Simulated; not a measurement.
# Electron–phonon scattering in LuH2 (Fm-3m)

Aim: how strongly do electrons couple to phonons in LuH2 (Fm-3m), and what resistivity does that give?

Main program and level: unnamed code; DFT PBEsol, scalar-relativistic, plane waves, PAW; PAW set soft_1.

The experiments to compare with:

For LuH2 (cold-pressed pellets from as-received and ground powders, nearly identical values), “Percolation-induced resistivity drop in cold-pressed LuH2” (2023, arxiv:2304.00558) gives, by specific heat: Sommerfeld coefficient γ (electronic specific-heat coefficient from C/T vs T^2 below 7 K) 2.1 mJ/(mol K²).

### Step 1. The starting structure

Symmetry: Fm-3m, No. 225, cubic system. Conventional cell: a = 5.033 Å, b = 5.033 Å, c = 5.033 Å, α = 90.00°, β = 90.00°, γ = 90.00°. Nearest to Lu lie 8 H at 2.18 Å. H has 4 Lu at 2.18 Å nearest. Farther neighbours are not listed.

As a file:

```cif
data_structure
_symmetry_space_group_name_H-M 'P 1'
_symmetry_Int_Tables_number 1
_cell_length_a 3.5589
_cell_length_b 3.5589
_cell_length_c 3.5589
_cell_angle_alpha 60.000
_cell_angle_beta 60.000
_cell_angle_gamma 60.000
_cell_volume 31.87
loop_
_atom_site_label
_atom_site_type_symbol
_atom_site_fract_x
_atom_site_fract_y
_atom_site_fract_z
_atom_site_occupancy
Lu1 Lu 0.00000 0.00000 0.00000 1
H2 H 0.25000 0.25000 0.25000 1
H3 H 0.75000 0.75000 0.75000 1
```

### Step 2. Relaxation

The structure is brought to rest under this functional.

Contents of input.yaml:

```yaml
crystal:
  lattice:
    - [0.0, 2.5165, 2.5165]
    - [2.5165, 0.0, 2.5165]
    - [2.5165, 2.5165, 0.0]
  atoms:
    - { symbol: Lu, position: [0.0, 0.0, 0.0] }
    - { symbol: H, position: [0.25, 0.25, 0.25] }
    - { symbol: H, position: [0.75, 0.75, 0.75] }
kpoints:
  mp_grid: { grid: [10, 10, 10] }
hamiltonian:
  xc: pbesol
  pseudopotentials: { kind: paw, paw: { folder: soft_1 }, xc_functional: pbe }
scf:
  occupations: { method: gaussian, width: 0.1 }
output:
  forces: true
  stress: true
  eigenvalues: true
relax:
  adjacent_minimum: "off"
  f_tol: 0.005
  max_steps: 80
  cell: { stress_tol: 0.05 }
```

The run is started by

```bash
dft run input.yaml --threads 16 --pin off --max-ram 92160MiB --backend cuda --events-out ev --progress --plain --runs-dir out --max-vram 78GiB
```

Numbers of over 12 decimals in the logs are rounded to 6 here.

What it wrote:

```text
Engine: dft, aarch64-unknown-linux-gnu
Pseudopotentials: kind: paw
Pseudopotential: Lu, paw, valence charge 25, recommended cutoff 420 eV (normal), soft_1/Lu.paw
Pseudopotential: H, paw, valence charge 1, recommended cutoff 420 eV (normal), soft_1/H.paw
Functional definition: PBEsol
  exchange = pbesol_x
  correlation = pbesol_c
[...]
Crystal: 3 atoms, lattice volume = 31.873 Å³
Basis set: ecut = 420 eV, 609 PW (Γ), exchange–correlation on 48×48×48 points (8 copies of the dense FFT grid, shifted against one another)
Bands: 18, of which v1, the nominal top of the filled ones, is band 14 counted from 1 (13 counted from 0)
Symmetry: 48 space group operations
Space group: Fm-3m (ITA 225), of the structure as read, at distance tolerance 3.2e-5 Å
k-points: 47 of 1000
Non-local potential: Lu, projectors of the file, l = 0: 3, l = 1: 2, l = 2: 2, l = 3: 3
Non-local potential: H, projectors of the file, l = 0: 2, l = 1: 1
PAW form: soft (Blöchl's): semilocal exchange-correlation on the pseudo side does not see the compensation charge
PAW frozen core: Lu, regenerated for the run's functional, and the local potential with it (the file was generated under x = pbe(κ = 0.804, μ = 0.219515), c = pbe(β = 0.066725))
PAW one-centre angular grid: Lu, 590 points (default); XC on 64 Gauss nodes
PAW one-centre angular grid: H, 110 points (default); XC on 64 Gauss nodes
Initial density: superposition of atomic densities (chi_scale 0.1, normalization cell, long waves kept (reshape's long-wave potential 0.00 eV rms))
Initial wavefunctions: pseudopotential atomic-orbital guess
[...]
Functional: x = pbesol(κ = 0.804, μ = 0.123457), c = pbesol(β = 0.046)
SCF iter   1: F=—  HF=-14646.275663 eV  |F-HF|=—  |Δ(HF+E_count)|=         —  Δρ=8.61e-2  dr2=1.98e0  ethr=3.10e-3  ⟨swp⟩=5.3  Hψ=5126  notcnv=0
preconditioner: auto → none  [insulator: Δε(μ)=0.122 eV  Ē_g=13.056 eV  σ=0.100 eV  W_gap=0.50  n_scr=14 (ndim 8)  ℏωp=32.9 eV  f_vac=0.000  D(μ)=0.50/eV (n_scr^D=0)  ε∞_Penn≈7.3]
SCF iter   2: F=—  HF=-14645.720771 eV  |F-HF|=—  |Δ(HF+E_count)|=   5.55e-1  Δρ=2.73e-2  dr2=1.71e-1  ethr=3.10e-3  ⟨swp⟩=4.0  Hψ=2625  notcnv=0
[...]
SCF iter   8: F=-14645.550725 eV  HF=-14645.550725 eV  |F-HF|=9.42e-10  |Δ(HF+E_count)|=   2.05e-7  Δρ=4.69e-6  dr2=1.33e-9  ethr=3.70e-10  ⟨swp⟩=9.7  Hψ=7045  notcnv=0
SCF 1 converged in 8 iterations: F = -14645.550725 eV  dr2 = 1.33e-9
  greatest PAW one-centre occupation: 0.998 electrons in one spin orbital (limit 2), on the Lu atom at site 0 (counted from 0), in its partial waves of l = 0
relax step   1: F+E_penalty+E_count = -14645.55072521 eV  Δ(F+E_penalty+E_count) = +0.000e0 eV  max|allowed force component| = 7.228e-20 eV/Å  Δτ_max = 0.0000 Å  P = -4.083 GPa  Ω = 31.873 Å³  (8 SCF iters, dr2 threshold 1.00e-7 eV, accepted)
[...]
Crystal: 3 atoms, lattice volume = 27.856 Å³
Basis set: ecut = 420 eV, 537 PW (Γ), exchange–correlation on 48×48×48 points (8 copies of the dense FFT grid, shifted against one another)
[...]
iter 1 solved again at ethr=2.21e-4 eV; its pass at ethr=3.10e-3 eV (dr2=5.95e-2 eV) is discarded
SCF iter   1: F=—  HF=-14645.517409 eV  |F-HF|=—  |Δ(HF+E_count)|=         —  Δρ=1.69e-2  dr2=5.96e-2  ethr=2.21e-4  ⟨swp⟩=1.9  Hψ=7275  notcnv=0
preconditioner: auto → none  [insulator: Δε(μ)=0.128 eV  Ē_g=14.426 eV  σ=0.100 eV  W_gap=0.50  n_scr=14 (ndim 8)  ℏωp=35.2 eV  f_vac=0.000  D(μ)=0.44/eV (n_scr^D=0)  ε∞_Penn≈6.9]
SCF iter   2: F=—  HF=-14645.500185 eV  |F-HF|=—  |Δ(HF+E_count)|=   1.72e-2  Δρ=5.28e-3  dr2=6.65e-3  ethr=2.21e-4  ⟨swp⟩=3.9  Hψ=2257  notcnv=0
[...]
SCF iter   7: F=-14645.493483 eV  HF=-14645.493483 eV  |F-HF|=2.68e-8  |Δ(HF+E_count)|=   6.04e-7  Δρ=2.59e-5  dr2=9.60e-8  ethr=1.11e-9  ⟨swp⟩=8.4  Hψ=7164  notcnv=0
SCF 2 converged in 7 iterations: F = -14645.493483 eV  dr2 = 9.60e-8
relax step   2: F+E_penalty+E_count = -14645.49348313 eV  Δ(F+E_penalty+E_count) = +5.724e-2 eV  max|allowed force component| = 2.217e-18 eV/Å  Δτ_max = 0.0000 Å  P = +10.457 GPa  Ω = 27.856 Å³  energy of the carried Pulay correction = +3.451e-3 eV  (7 SCF iters, dr2 threshold 3.00e-7 eV, rejected (line search))
[...]
Crystal: 3 atoms, lattice volume = 30.633 Å³
[...]
iter 1 solved again at ethr=1.37e-4 eV; its pass at ethr=3.10e-3 eV (dr2=3.71e-2 eV) is discarded
[...]
SCF iter  10: F=-14645.570050 eV  HF=-14645.570050 eV  |F-HF|=1.82e-12  |Δ(HF+E_count)|=  5.46e-11  Δρ=1.49e-7  dr2=2.46e-12  ethr=1.00e-12  ⟨swp⟩=12.8  Hψ=8818  notcnv=0
SCF 3 converged in 10 iterations: F = -14645.570050 eV  dr2 = 2.46e-12
relax step   3: F+E_penalty+E_count = -14645.57004986 eV  Δ(F+E_penalty+E_count) = -1.932e-2 eV  max|allowed force component| = 7.710e-19 eV/Å  Δτ_max = 0.0000 Å  P = -0.533 GPa  Ω = 30.633 Å³  energy of the carried Pulay correction = +1.018e-3 eV  (10 SCF iters, accepted)
[...]
relax step   4: F+E_penalty+E_count = -14645.57046560 eV  Δ(F+E_penalty+E_count) = -4.157e-4 eV  max|allowed force component| = 8.433e-19 eV/Å  Δτ_max = 0.0000 Å  P = -0.014 GPa  Ω = 30.470 Å³  energy of the carried Pulay correction = +1.155e-3 eV  (5 SCF iters, dr2 threshold 3.00e-7 eV, accepted)
[...]
iter 1 solved again at ethr=3.47e-9 eV; its pass at ethr=3.10e-3 eV (dr2=9.37e-7 eV) is discarded
SCF iter   1: F=—  HF=-14645.569377 eV  |F-HF|=—  |Δ(HF+E_count)|=         —  Δρ=9.45e-5  dr2=3.56e-7  ethr=3.47e-9  ⟨swp⟩=5.7  Hψ=9242  notcnv=0
[...]
SCF iter   2: F=—  HF=-14645.569392 eV  |F-HF|=—  |Δ(HF+E_count)|=   1.44e-5  Δρ=7.12e-5  dr2=5.76e-7  ethr=1.32e-9  ⟨swp⟩=3.1  Hψ=1923  notcnv=0
SCF iter   3: F=—  HF=-14645.569392 eV  |F-HF|=—  |Δ(HF+E_count)|=   6.69e-8  Δρ=3.71e-5  dr2=1.02e-7  ethr=1.32e-9  ⟨swp⟩=2.9  Hψ=1863  notcnv=0
SCF iter   4: F=—  HF=-14645.569392 eV  |F-HF|=—  |Δ(HF+E_count)|=   6.94e-8  Δρ=1.52e-5  dr2=1.75e-8  ethr=3.78e-10  ⟨swp⟩=2.0  Hψ=1247  notcnv=0
[...]
SCF iter   6: F=—  HF=-14645.569392 eV  |F-HF|=—  |Δ(HF+E_count)|=   1.88e-9  Δρ=1.20e-6  dr2=3.21e-10  ethr=8.21e-12  ⟨swp⟩=2.2  Hψ=1432  notcnv=0
SCF iter   7: F=—  HF=-14645.569392 eV  |F-HF|=—  |Δ(HF+E_count)|=  7.28e-12  Δρ=1.81e-7  dr2=1.10e-11  ethr=1.00e-12  ⟨swp⟩=7.6  Hψ=6652  notcnv=0
SCF iter   8: F=-14645.569392 eV  HF=-14645.569392 eV  |F-HF|=3.64e-12  |Δ(HF+E_count)|=  7.28e-12  Δρ=4.64e-8  dr2=2.61e-13  ethr=1.00e-12  ⟨swp⟩=7.3  Hψ=4674  notcnv=0
SCF 5 converged in 8 iterations: F = -14645.569392 eV  dr2 = 2.61e-13
relax step   5: F+E_penalty+E_count = -14645.56939196 eV  Δ(F+E_penalty+E_count) = +1.074e-3 eV  max|allowed force component| = 7.710e-19 eV/Å  Δτ_max = 0.0000 Å  P = -0.027 GPa  Ω = 30.470 Å³  stress off target by 2.68e-2 GPa  SCF on the basis re-selected at this cell (its energy is not comparable with the rows above)  (8 SCF iters)
basis re-selected at this cell: Δ(F+E_penalty+E_count) = +1.074e-3 eV, ΔP = -0.013 GPa vs the last step (what re-selecting the basis moved, of the pressure what is left beyond the Pulay correction that the steps carried, after the strain that the cell walked since its last selection, with what the two solves' SCF thresholds leave and, on support functions, any second-order correction that the steps lacked; it is no m [...]
SCF converged after 8 iterations
Free energy (F): -14645.569392 eV
Harris-Foulkes:  -14645.569392 eV  (|F-HF|=3.64e-12)
Internal energy: -14645.567071 eV  (E = F + TS)
E sigma→0 (E₀):  -14645.568231 eV
Entropy (-TS):   -0.002321 eV (-0.774 meV/atom)
Fermi energy:    13.828444 eV
--- Per-component energies (eV) ---
  E_band       = 11.217746
  E_kinetic    = 449.963299
  E_local      = -6799.781859  (includes V_loc(G=0)·N_el)
  E_nonlocal   = 684.411639
  E_hartree    = 2840.256855
  E_xc         = -226.285108
  E_vxc        = -278.200705  (∫ρ·V_xc dr)
  E_paw        = -7301.197682  (= ΣΔE_a)
  E_vpaw       = 274.313635  (= ΣTr[D̂ρ^β])
  E_aug_tail   = -0.001988  (compensation charges beyond the density's cutoff)
  E_ewald      = -4294.124112
  E_core_change = 1.191885  (= ΣΔE_core)
  E_smearing   = -0.002321  (= −TS)
  E_closure    = 0.000000  (closes the sum)
  Σ components = -14645.569392   (vs F -14645.569392, Δ=0.00e0)
--- Forces (eV/Å), atoms counted from 1 ---
  atom   1  Lu    -0.00000000     0.00000000    -0.00000000
  atom   2  H     -0.00000000     0.00000000    -0.00000000
  atom   3  H      0.00000000     0.00000000     0.00000000
  max |Σ_I F_I| component: 9.49e-20 eV/Å
--- Stress (GPa, compression-positive) ---
       -0.026764      -0.000000       0.000000
       -0.000000      -0.026764       0.000000
        0.000000       0.000000      -0.026764
  P = ⅓ Tr σ = -0.0268 GPa (-0.268 kbar)
--- Band table (eV; the first three rows and the last of 47) ---
  k-point 0: bands = [... 10 lower, 9.0795, 9.0795, 13.4625, 15.1902, 15.1902, 15.1902, 18.1646, 18.1646]
  k-point 1: bands = [... 10 lower, 9.0708, 9.0798, 12.4364, 15.3246, 15.3246, 16.4999, 18.0028, 18.0028]
  k-point 2: bands = [... 10 lower, 9.0510, 9.0805, 11.2140, 15.5687, 15.5687, 17.8468, 17.8468, 18.3572]
  k-point 46: bands = [... 10 lower, 9.0428, 9.2466, 9.5419, 12.4445, 15.9500, 20.1060, 20.4497, 20.6317]
--- Relaxed structure (4 steps of the walk, 3 accepted, 1 SCFs on fresh bases) ---
  F+E_penalty+E_count = -14645.56939196 eV   max|allowed force component| = 7.710e-19 eV/Å   (the final SCF, on the basis selected at the relaxed cell)
  cell:  # Å, volume = 30.4699 Å³
    - [0, 2.479023, 2.479023]
    - [2.479023, 0, 2.479023]
    - [2.479023, 2.479023, 0]
  atoms:
    - { symbol: Lu, position: [0, 0, 0] }
    - { symbol: H, position: [0.25, 0.25, 0.25] }
    - { symbol: H, position: [0.75, 0.75, 0.75] }
```

It took 3 s on 1 × NVIDIA GB200 with 16 threads of Arm Neoverse V2, shared host; peak memory 1.1 GiB; 7 s of CPU time.

Step by step:

```
step  energy less that of the first step (eV)  largest force component (eV/Å)  pressure (GPa)  volume (Å³)
   1                                   0.0000                          0.0000           -4.08        31.87
   2                                   0.0572                          0.0000           10.46        27.86
   3                                  -0.0193                          0.0000           -0.53        30.63
   4                                  -0.0197                          0.0000           -0.01        30.47
  5*                                  -0.0187                          0.0000           -0.03        30.47
```

Relaxation steps marked * repeat the geometry before them on a plane-wave basis chosen anew for their cell, so energy and pressure can jump there. Relaxation step 2 was tried and not accepted.

The run keeps the 48 symmetry operations that it works with, so distortions that break them were not tested.

| conventional cell, symmetrised | before | after | change |
| --- | --- | --- | --- |
| a (Å) | 5.033 | 4.958 | -1.5 % |
| b (Å) | 5.033 | 4.958 | -1.5 % |
| c (Å) | 5.033 | 4.958 | -1.5 % |
| volume (Å³/atom) | 10.62 | 10.16 | -4.4 % |

The relaxed structure:

```xyz
3
Lattice="0.0000 2.4790 2.4790 2.4790 0.0000 2.4790 2.4790 2.4790 0.0000" Properties=species:S:1:pos:R:3 pbc="T T T"
Lu    0.0000    0.0000    0.0000
H     1.2395    1.2395    1.2395
H     3.7185    3.7185    3.7185
```

Numbers from this step:

```yaml
pressure: -0.02676 GPa
volume_per_atom: 10.16 Å³/atom
metallic_on_mesh: yes
gap_on_the_k_mesh: 0 eV
```

The largest force is now zero by symmetry and the largest stress component 0.027 GPa, small enough for phonons.

(Continued in part 2 of 3.)

[Logs are printed without paths, hosts, clocks, repeated set-up lines and the standing remarks that a program may print on its own settings, such as how far it seeks lower states.]

[Hosts, paths, dates, database ids (printed as entryN), source tags and the programs' standing remarks are cut or masked in the printed files.]
